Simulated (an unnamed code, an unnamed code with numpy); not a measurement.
# Strain and the band edges of SiO2, part 2 of 2

Wanted: volume and shear deformation potentials of SiO2, with elastic constants from the same runs. The cell was relaxed beforehand at this level; its volume lies 7.8 % over that of the starting entry.

unnamed code; DFT PBEsol, scalar-relativistic, plane waves, PAW; PAW set soft_1.

So far. Step 5 (Strained cell: uniform, -0.5 %): The pressure is 0.40 GPa.

### 8. Strained cell: along z, +0.5 % (continued)

From the run's Fermi level; bands 1 to 16 are filled. Levels at the listed points:

```
k1  k2  k3  band 14 (eV)  band 15 (eV)  band 16 (eV)  band 17 (eV)  band 18 (eV)  band 19 (eV)
 0   0   0        -3.588          -2.9          -2.9           2.9         5.767         7.441
 0   0   0        -3.588          -2.9          -2.9           2.9         5.767         7.441
```

### 9. Strained cell: along z, -0.5 %

The cell differs from the one that the last finished run ended in (a 5.099 → 5.072 Å, b 5.099 → 5.072 Å, c 5.099 → 5.072 Å, α 121.5 → 121.2°, β 121.5 → 121.2°, γ 87.4 → 88.0°).

input.yaml

```yaml
crystal:
  lattice:
    - [-2.4907661602, 2.4907661602, 3.6496516245]
    - [2.4907661602, -2.4907661602, 3.6496516245]
    - [2.4907661602, 2.4907661602, -3.6496516245]
  atoms:
    - { symbol: Si, position: [0.0, 0.0, 0.0] }
    - { symbol: Si, position: [0.75, 0.25, 0.5] }
    - { symbol: O, position: [0.9717135009, 0.625, 0.8467135009] }
    - { symbol: O, position: [0.375, 0.2217135009, 0.3467135009] }
    - { symbol: O, position: [0.7782864991, 0.125, 0.1532864991] }
    - { symbol: O, position: [0.875, 0.0282864991, 0.6532864991] }
kpoints:
  mp_grid: { grid: [4, 4, 4] }
hamiltonian:
  xc: pbesol
  pseudopotentials: { kind: paw, paw: { folder: soft_1 }, xc_functional: pbe }
scf:
  occupations: { method: gaussian, width: 0.01 }
  n_extra_bands: 9
output:
  forces: true
  stress: true
  eigenvalues: true
  eigenstates: { kpoints: [[0.0, 0.0, 0.0], [0.0, 0.0, 0.0]] }
  write_potential: true
  volumetric_format: npy
basis:
  ecutwfc: 600.0
relax:
  adjacent_minimum: "off"
  f_tol: 0.002
  max_steps: 30
```

Command:

```
> dft run input.yaml --threads 8 --pin off --max-ram 16384MiB --backend cpu --events-out ev --progress --plain --runs-dir out
```

Elapsed: 2.7 s, on 8 threads of Arm Neoverse V2, shared host; peak memory 0.48 GiB; 16 s of CPU time.

From the run's Fermi level; bands 1 to 16 are filled. Levels at the listed points:

```
k1  k2  k3  band 14 (eV)  band 15 (eV)  band 16 (eV)  band 17 (eV)  band 18 (eV)  band 19 (eV)
 0   0   0        -3.624        -2.919        -2.919         2.919         5.751         7.584
 0   0   0        -3.624        -2.919        -2.919         2.919         5.751         7.584
```

### 10. Deformation potentials

Levels of different cells share no zero. Differences between bands need none; single edges are taken against the potential at the nuclei.

This step: DFT PBEsol, scalar-relativistic, plane waves, PAW; PAW set soft_1 (unnamed code with numpy post-processing).

Numbers from this step:

- modulus for uniform scaling (Voigt): 24.9 GPa
- conduction volume potential: -0.383 eV, from the electrostatic potential at the nuclei
- valence volume potential: 2.759 eV, from the electrostatic potential at the nuclei
- longitudinal constants: 83.4, 83.4, 83.5 GPa, along x, y and z of the run's Cartesian frame, ions relaxed
- effective acoustic potentials: 0.51, 2.92 eV, electrons and holes, as the scattering model takes them: the volume part, with a shear part where a uniaxial potential or b and d were obtained; below cubic symmetry the r.m.s. over the strain directions that were run, each counted once
- bulk modulus: 20.4 GPa
- volume deformation potential of the gap: -3.141 eV, dE_gap/dlnV
- pressure coefficient of the gap: 140.4 meV/GPa

Central differences at +-0.005; hydro per unit volume strain; mean over a degenerate set; potential at the nuclei: smooth potential under a Gaussian of 0.2 Å, mean over atoms; neither reference gives absolute potentials. Deformation, by row:

```
strain        band  point  kx (Å⁻¹)  ky (Å⁻¹)  kz (Å⁻¹)  dE/d(strain), from the electrostatic potential at the nuclei (eV)  the same from the deepest semicore band (eV)  lowest branch less the mean (eV)  highest branch less the mean (eV)
 hydro  conduction      Γ         0         0         0                                                             -0.383                                             -                                 -                                  -
 hydro     valence      Γ         0         0         0                                                              2.759                                             -                                 0                                  0
    xx  conduction      Γ         0         0         0                                                             -0.254                                             -                                 -                                  -
    xx     valence      Γ         0         0         0                                                              2.498                                             -                            -0.341                              0.341
    zz  conduction      Γ         0         0         0                                                             -0.682                                             -                                 -                                  -
    zz     valence      Γ         0         0         0                                                              3.275                                             -                                 0                                  0
```

One per cent more volume, by uniform scaling, moves the gap of 5.82 eV by -31 meV.

### 11. Results

| Property | Result |
| --- | --- |
| modulus for uniform scaling (Voigt) | 24.9 GPa |
| conduction volume potential | -0.383 eV, from the electrostatic potential at the nuclei |
| valence volume potential | 2.759 eV, from the electrostatic potential at the nuclei |
| longitudinal constants | 83.4, 83.4, 83.5 GPa, along x, y and z of the run's Cartesian frame, ions relaxed |
| effective acoustic potentials | 0.51, 2.92 eV, electrons and holes, as the scattering model takes them: the volume part, with a shear part where a uniaxial potential or b and d were obtained; below cubic symmetry the r.m.s. over the strain directions that were run, each counted once |
| bulk modulus | 20.4 GPa |
| volume deformation potential of the gap | -3.141 eV, dE_gap/dlnV |
| pressure coefficient of the gap | 140.4 meV/GPa |

In words: The gap changes by -3.14 eV per unit of uniform volume strain, and by 140 meV per GPa of hydrostatic pressure. Uniform shrinking of the cell opens the gap. Pressure strains the axes unevenly, the soft one most, so the pressure coefficient follows from the strain along each axis and is not the volume potential over the bulk modulus. Differences between bands need no reference. Shifts of a single edge depend on the reference, and the one used here is not absolute. The PAW files were made for PBE, whichever functional acts on the valence electrons. Below cubic symmetry pressure strains the axes unequally, so the pressure coefficient is built from the potentials along the axes and differs from −a/B.

[Launcher and loader lines and one remark on files are left out of these logs.]

[Logs are printed without paths, hosts, clocks, repeated set-up lines and the standing remarks that a program may print on its own settings, such as how far it seeks lower states.]

[Hosts, paths, dates, database ids (printed as entryN), source tags and the programs' standing remarks are cut or masked in the printed files.]
